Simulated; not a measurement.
# SrAl2S4 (Cccm): Ba_Sr, q = +1, part 2 of 2

Wanted: the geometry of Ba_Sr at charge +1 in SrAl2S4 (Cccm), and the states that it brings. We take a cell of 56 host atoms with 1 Sr taken out and 1 Ba put in.

Plane-wave PAW DFT, PBEsol and LDA; relaxation and single points of a defect supercell at fixed charge in a uniform background.

So far: The structure; Relaxation, PBEsol.

### 3. Single point on the relaxed structure

Level of this step: plane-wave PAW DFT, PBEsol; single point of a charged defect supercell on the structure relaxed with PBEsol.

This run also reports how far each state near the gap is spread, and the spin density at the nuclei.

File qp1_M1.point/input.yaml:

```yaml
crystal:
  checkpoint: "../qp1_M1.relax.run"
  host: checkpoint
total_charge: 1
basis:
  ecutwfc: 420
  xc_grid: 2
hamiltonian:
  xc: pbesol
kpoints:
  mp_grid: { grid: [1, 1, 1] }
magnetization:
  spin_polarized: true
  initial_magnetization: 1
  spin_locking: { lock_magnetization: hard }
scf:
  occupations: { method: fixed }
  max_iter: 60
output:
  forces: true
  eigenvalues: true
  charged_corrections:
    epsilon: [5.15, 4.65, 4.64]
    static_epsilon: [9.32, 8.46, 7.92]
    defect_position: [0.875, 0.375, 0.125]
  eigenstates: { localisation: true }
  populations: true
  efg: {}
checkpoint:
  read: "../qp1_M1.relax.run"
  write: "../qp1_M1.point.run"
  compress: false
  write_wavefunctions: false
  write_every: 100000
```

Run with:

```console
> dft run input.yaml --threads 4 --pin off --max-ram 6594MiB --backend cpu --events-out ev --progress --plain --runs-dir out
```

Numbers of over 12 decimals in the logs are rounded to 6 here.

Log:

```text
[...]
crystal.checkpoint: the structure is that of <dir>, a `relax` run, at its step 13: its result, under pbesol at a charge of 1 e; 56 atoms read, 0 with a starting moment; crystal.structure_sha256 for this input is
Sr, Ba: output.efg is read without spin–orbit coupling, which moves field gradients at and beside such atoms by some per cent and up to a factor of two; PAW files take it under magnetization.noncollinear and magnetization.spin_orbit
[...]
Crystal: 56 atoms, lattice volume = 1277.713 Å³
Basis set: ecut = 420 eV, 24919 PW (Γ), exchange–correlation on 200×162×160 points (8 copies of the dense FFT grid, shifted against one another)
Bands: 216, of which v1, the nominal top of the filled ones, is band 160 counted from 1 (159 counted from 0)
Symmetry: 1 space group operations
[...]
k-points: 1
[...]
Stability of the state it starts from, as read at its close in the collinear treatment: not read negative (Ritz values of 1 − χ₀K, real part plus size of imaginary part, from 0.86 to 0.97, by its mixing steps under no symmetry); [...]
Starting moments: Σ|m| = 1 μB on 56 of 56 sites; this step starts from the density that it was given
[...]
SCF iter   1: F=—  HF=-67104.548792 eV  |F-HF|=—  |Δ(HF+E_count)|=         —  Δρ=6.91e-8 (↑5.37e-8 ↓6.91e-8)  dr2=3.97e-10  dr2_m=4.67e-12  M=1.000 μB ∫|m|=1.115 μB  β_m=0.30  ethr=1.00e-12  ⟨swp⟩=3.0  Hψ=1036  notcnv=0
[...]
SCF iter   2: F=-67104.548792 eV  HF=-67104.548792 eV  |F-HF|=4.80e-10  |Δ(HF+E_count)|=  5.82e-11  Δρ=1.21e-7 (↑4.03e-8 ↓1.21e-7)  dr2=7.41e-10  dr2_m=4.33e-11  M=1.000 μB ∫|m|=1.115 μB  ethr=1.00e-12  ⟨swp⟩=1.0  Hψ=440  notcnv=0
SCF 1 converged in 2 iterations: F = -67104.548792 eV  dr2 = 7.41e-10
[...]
SCF converged after 2 iterations
[...]
Magnetization: 1.0000 μB (160.0000 up, 159.0000 down)
Absolute magnetization: 1.1130 μB (∫|ρ↑−ρ↓|, with the PAW one-centre terms)
[...]
Per-site moments (μB) at R_I (Å): [(0.000616356, 1.263398), (0.000424861, 1.261592), (0.00239923, 1.296493), [... 53 left out ...]
Free energy (F): -67104.548792 eV
[...]
Internal energy: -67104.548792 eV  (E = F + TS)
E sigma→0 (E₀):  -67104.548792 eV
Fermi energy:    4.475777 (↑ 4.452563, ↓ 4.475777) eV
[...]
--- Forces (eV/Å), atoms counted from 1 ---
  atom   1  Sr    -0.00027570    -0.00015581     0.00090533
  atom   2  Sr     0.00041838     0.00055556    -0.00081300
  atom   3  Ba     0.00040398     0.00019715    -0.00075921
  [... 16 atoms left out ...]
  atom  20  Al    -0.00087873    -0.00046715    -0.00076217
  [... 6 atoms left out ...]
  atom  27  S     -0.00019106    -0.00326574     0.00030881
  [... 3 atoms left out ...]
  atom  31  S      0.00008781    -0.00025283    -0.00049076
  [... 3 atoms left out ...]
  atom  35  S      0.00225652    -0.00447888     0.00209599
  [... 2 atoms left out ...]
  atom  38  S     -0.00037696     0.00029687    -0.00131144
  [... 4 atoms left out ...]
  atom  43  S      0.00045876    -0.00055696     0.00054075
  atom  44  S     -0.00241704    -0.00357541    -0.00329729
  atom  45  S     -0.00019456     0.00313410    -0.00067333
  [... 1 atom left out ...]
  atom  47  S     -0.00067654     0.00004574     0.00336598
  [... 9 atoms left out ...]
  max |Σ_I F_I| component: 1.74e-5 eV/Å
--- PAW observables at the nuclei: V_zz in 10²¹ V/m², potentials from the cell's mean, atoms counted from 1 ---
  [... 4 lines on atoms farther from the defect left out ...]
  atom   3  Ba V_zz =    +6.464728   η = 0.6796   by run symmetry: allowed
            electrostatic potential = -9620.139186 V   contact ρ = 2062635.419021 e/Å³   contact ρ_s (e/Å³): all electrons -0.026210, valence -0.036977
  [... 32 lines on atoms farther from the defect left out ...]
  atom  20  Al V_zz =    -1.358413   η = 0.3789   by run symmetry: allowed
[...]
atom  27  S  V_zz =    -5.918415   η = 0.2117   by run symmetry: allowed
[...]
atom  31  S  V_zz =    -6.186512   η = 0.2314   by run symmetry: allowed
[...]
atom  35  S  V_zz =    -6.188397   η = 0.2282   by run symmetry: allowed
[...]
atom  38  S  V_zz =    -5.920609   η = 0.2140   by run symmetry: allowed
[...]
atom  43  S  V_zz =    -4.583978   η = 0.4549   by run symmetry: allowed
[...]
atom  44  S  V_zz =    -4.853313   η = 0.4618   by run symmetry: allowed
[...]
atom  45  S  V_zz =    -4.851956   η = 0.4579   by run symmetry: allowed
[...]
atom  47  S  V_zz =    -4.588070   η = 0.4602   by run symmetry: allowed
[...]
F Makov-Payne    = n/a  (the rows are of the electrons' constant alone; dft place-levels tells what screens the charge)
[...]
--- Band table (eV) ---
[...]
--- Löwdin populations: 56 sites ---
  site symbol       q [e]    m [muB]
     0     Sr      8.3086    -0.0000
     1     Sr      8.3111    -0.0001
     2     Ba      8.2538     0.0017
  [... 16 atoms left out ...]
    19     Al      2.4470    -0.0028
  [... 6 atoms left out ...]
    26      S      6.5490     0.0428
  [... 3 atoms left out ...]
    30      S      6.5545     0.0322
  [... 3 atoms left out ...]
    34      S      6.5545     0.0321
  [... 2 atoms left out ...]
    37      S      6.5489     0.0428
  [... 4 atoms left out ...]
    42      S      6.5458     0.0397
    43      S      6.5502     0.0304
    44      S      6.5502     0.0305
  [... 1 atom left out ...]
    46      S      6.5459     0.0396
  [... 9 atoms left out ...]
  spilling = 0.012321 (of n_electrons = 319.000000)
```

Wall time 15 s (4 threads of Arm Neoverse V2, shared host); peak memory 1.9 GiB.

States next to the filling edge at the first k-point, on the run's own zero (eigenstates.tsv). The participation number counts the atoms that a state is spread over, of 56; bands count from 0.

```tsv
spin	band	energy (eV)	occupation	participation	largest share on	share
down	153	4.035	1.00	26.9	S47	0.06
down	154	4.249	1.00	41.7	S52	0.03
down	155	4.366	1.00	37.5	S48	0.03
down	156	4.413	1.00	37.5	S56	0.03
down	157	4.441	1.00	37.8	S31	0.04
down	158	4.476	1.00	37.4	S36	0.03
down	159	4.511	0.00	37.7	S38	0.04
down	160	8.341	0.00	39.2	Ba3	0.06
down	161	8.471	0.00	50.6	Ba3	0.04
down	162	8.479	0.00	55.1	Sr5	0.02
down	163	8.714	0.00	45.9	Sr7	0.03
up	154	4.234	1.00	41.8	S52	0.03
up	155	4.338	1.00	37.5	S48	0.03
up	156	4.391	1.00	37.5	S56	0.03
up	157	4.427	1.00	37.7	S31	0.04
up	158	4.427	1.00	37.5	S36	0.03
up	159	4.453	1.00	37.8	S27	0.04
up	160	8.336	0.00	39.3	Ba3	0.06
up	161	8.465	0.00	50.5	Ba3	0.04
up	162	8.470	0.00	55.0	Sr5	0.03
up	163	8.705	0.00	45.9	Sr7	0.03
up	164	8.713	0.00	45.6	Sr2	0.03
```

Under PBEsol at the zone centre alone, the highest filled state is spin down, spread over 37 of 56 atoms, and the lowest empty one, 0.03 eV above it, is spin down, spread over 38 of 56 atoms.

Löwdin populations of the atoms near the centre, and their excess over far atoms of the same element, which can also hold differences between inequivalent host sites (the log counts sites from 0):

```tsv
atom	distance from the centre (Å)	electrons	excess
Ba3	0.01	8.254	-
S35	3.14	6.554	0.008
S31	3.15	6.555	0.008
S44	3.16	6.550	0.004
S38	3.16	6.549	0.002
S45	3.17	6.550	0.004
S27	3.17	6.549	0.003
S47	3.18	6.546	-0.001
```

The atoms' spheres hold 0.64 of the 1 μB, none over 0.03 μB.

Contact couplings A = (2/3) μ0 ge μB gN μN ρs / (2S h), for each element's most abundant magnetic isotope:

```tsv
atom	isotope	distance from the centre (Å)	contact spin density (e/Å³)	A (MHz)
Al21	27Al	3.82	-0.0289	-5.0
Al11	27Al	3.82	-0.0289	-5.0
Al14	27Al	7.00	-0.0275	-4.8
Al17	27Al	6.99	-0.0275	-4.8
Al19	27Al	4.67	-0.0275	-4.7
Al13	27Al	4.67	-0.0274	-4.7
Al22	27Al	4.67	-0.0266	-4.6
Al9	27Al	4.68	-0.0266	-4.6
Al18	27Al	4.68	-0.0263	-4.5
Al16	27Al	4.69	-0.0262	-4.5
```

### 4. Single point on the relaxed structure, LDA

LDA on the same structure is run to see how far the result rests on the functional, though not on the errors that semilocal functionals share.

File qp1_M1.lda/input.yaml:

```yaml
crystal:
  checkpoint: "../qp1_M1.relax.run"
  host: checkpoint
total_charge: 1
basis:
  ecutwfc: 420
  xc_grid: 2
hamiltonian:
  xc: lda
kpoints:
  mp_grid: { grid: [1, 1, 1] }
magnetization:
  spin_polarized: true
  initial_magnetization: 1
  spin_locking: { lock_magnetization: hard }
scf:
  occupations: { method: fermi_dirac, width: 0.01 }
  max_iter: 60
output:
  forces: true
  eigenvalues: true
  charged_corrections:
    epsilon: [5.15, 4.65, 4.64]
    static_epsilon: [9.32, 8.46, 7.92]
    defect_position: [0.875, 0.375, 0.125]
checkpoint:
  write: "../qp1_M1.lda.run"
  compress: false
  write_wavefunctions: false
  write_every: 100000
```

Log:

```text
[...]
Crystal: 56 atoms, lattice volume = 1277.713 Å³
Basis set: ecut = 420 eV, 24919 PW (Γ), exchange–correlation on 200×162×160 points (8 copies of the dense FFT grid, shifted against one another)
Bands: 216, of which v1, the nominal top of the filled ones, is band 160 counted from 1 (159 counted from 0)
Symmetry: 1 space group operations
[...]
k-points: 1
[...]
Starting moments: Σ|m| = 1 μB on 56 of 56 sites
[...]
SCF iter   1: F=—  HF=-66022.973366 eV  |F-HF|=—  |Δ(HF+E_count)|=         —  Δρ=1.88e-2 (↑1.88e-2 ↓1.88e-2)  dr2=3.32e1  dr2_m=6.81e-3  M=1.000 μB ∫|m|=1.006 μB  β_m=0.30  ethr=3.10e-3  ⟨swp⟩=9.0  Hψ=2548  notcnv=0  defer=41
[...]
spin=Collinear: Kerker preconditioning applied to the charge; magnetization (m = ρ↑ − ρ↓) channel mixes plain (no charge-response kernel on spin).
[...]
--- Forces (eV/Å), atoms counted from 1 ---
  atom   1  Sr    -0.00068429     0.00079724    -0.00249960
  atom   2  Sr    -0.00027816     0.00058148    -0.00083624
  atom   3  Ba    -0.00011300     0.00020262    -0.00074168
  [... 16 atoms left out ...]
  atom  20  Al    -0.00159732     0.00137322    -0.00086701
  [... 6 atoms left out ...]
  atom  27  S      0.02287374    -0.13898184     0.00531249
  [... 3 atoms left out ...]
  atom  31  S     -0.02328830     0.13590860    -0.01370964
  [... 3 atoms left out ...]
  atom  35  S     -0.02112846    -0.14059746     0.01528589
  [... 2 atoms left out ...]
  atom  38  S      0.02272797     0.13605054    -0.00627701
  [... 4 atoms left out ...]
  atom  43  S      0.01074533    -0.00377741     0.13942639
  atom  44  S     -0.01255745    -0.01844703     0.13652176
  atom  45  S     -0.01038289     0.01803025    -0.14045728
  [... 1 atom left out ...]
  atom  47  S      0.00958618     0.00314941    -0.13552223
  [... 9 atoms left out ...]
  max |Σ_I F_I| component: 3.46e-6 eV/Å
[...]
--- Band table (eV) ---
[...]
[key lines of the parts left out:]
SCF converged after 13 iterations
Magnetization: 1.0000 μB (160.0000 up, 159.0000 down)
Free energy (F): -66009.044128 eV
Fermi energy:    4.345124 (↑ 6.179697, ↓ 4.343640) eV
```

Run time: 20 s. Hardware: 4 threads; peak memory 1.9 GiB.

Reading the cycles: dr2 is the Hartree energy of the density residual (eV), the measure of convergence; HF is the Harris–Foulkes estimate of the energy, which meets the free energy F at convergence.

Under LDA at the zone centre alone the largest force component on this structure is 0.14 eV/Å, so it isn't at rest in these settings. Filled and empty levels lie 0.03 eV apart, against 0.03 eV under PBEsol at the same k-points.

The atoms' spheres hold 0.63 of the 1 μB, none over 0.03 μB.

From the caveats of place-levels on the PBEsol run of this state at the zone centre alone, each cut to its opening words:

- charge +1 (1 μB): how wide its charge is, is not read beside other atoms or cores, and a band state would take no correction
- charge +1 (1 μB): its only k-point is the zone centre, where a defect's energies can be off by tenths of an eV or more
- charge +1 (1 μB): a band-filling correction moves a carrier to the host's band edge, which changes its energy by -0.164 eV
- charge +1 (1 μB): its displacements don't fall off away from the defect: farther atoms stand 0.026 Å off the host's places

### 5. Results

| Property | Result |
| --- | --- |
| charge | +1 |
| total moment | 1.00 μB, locked in the input |
| energy gained in the first finished relaxation of this state as set up | 1.28 eV, from the randomly displaced start |
| largest displacement from the ideal sites (PBEsol) | 0.10 Å |
| neighbours of Ba3 (PBEsol) | S 3.14, S 3.14, S 3.16, S 3.16, S 3.17, S 3.17, S 3.19, S 3.19 Å |
| move of Ba3 off its site | 0.00 Å |
| highest filled state at the first k-point | spin down, spread over 37 of 56 atoms |
| lowest empty state at the first k-point | 0.03 eV above it, spin down, spread over 38 of 56 atoms |

At charge +1 the cell relaxes by 1.28 eV from its start (a figure that depends in part on that start) in its first finished relaxation; after the last one (PBEsol) atoms stand up to 0.10 Å from the ideal sites; at the first k-point the highest filled state is spread over 37 of 56 atoms and the lowest empty one lies 0.03 eV above it. place-levels (PBEsol) holds charge +1 at 1 μB, and puts (+1/0) at -0.01 eV (with band filling) above the valence top, with a gap of 3.80 eV. The energy fell by 1.282 eV from the randomly displaced start; against the sites as typed, S38 ends farthest off, by 0.10 Å, once the mean shift is taken out. Under PBEsol at the zone centre alone, the place-levels run that reads this state adds a band-filling term of -0.16 eV, which it does where it finds carriers beyond a band edge of the host. Under PBEsol the spin or a carrier reads as spread out; as far as it is, those hyperfine couplings shrink as the cell grows and aren't those of a centre alone. Under LDA at the zone centre alone, the place-levels run that reads this state adds a band-filling term of -0.17 eV, which it does where it finds carriers beyond a band edge of the host. What this leaves open: sampling at the zone centre alone can move energies of charged and open-shell states by tenths of an eV or more in cells of this size; PBEsol makes the gap too small and tends to spread out bound carriers; spin–orbit coupling, which can matter with heavy atoms, is left out.

[Logs are printed without paths, hosts, clocks, repeated set-up lines and the standing remarks that a program may print on its own settings, such as how far it seeks lower states.]

[Hosts, paths, dates, database ids (printed as entryN), source tags and the programs' standing remarks are cut or masked in the printed files.]

[A defect's name tells the site on which it was built; relaxed atoms can leave that site.]

[For some hosts the program warned that the k-mesh of the response run may be too coarse for force constants and the static dielectric constant; such warnings are not shown here.]
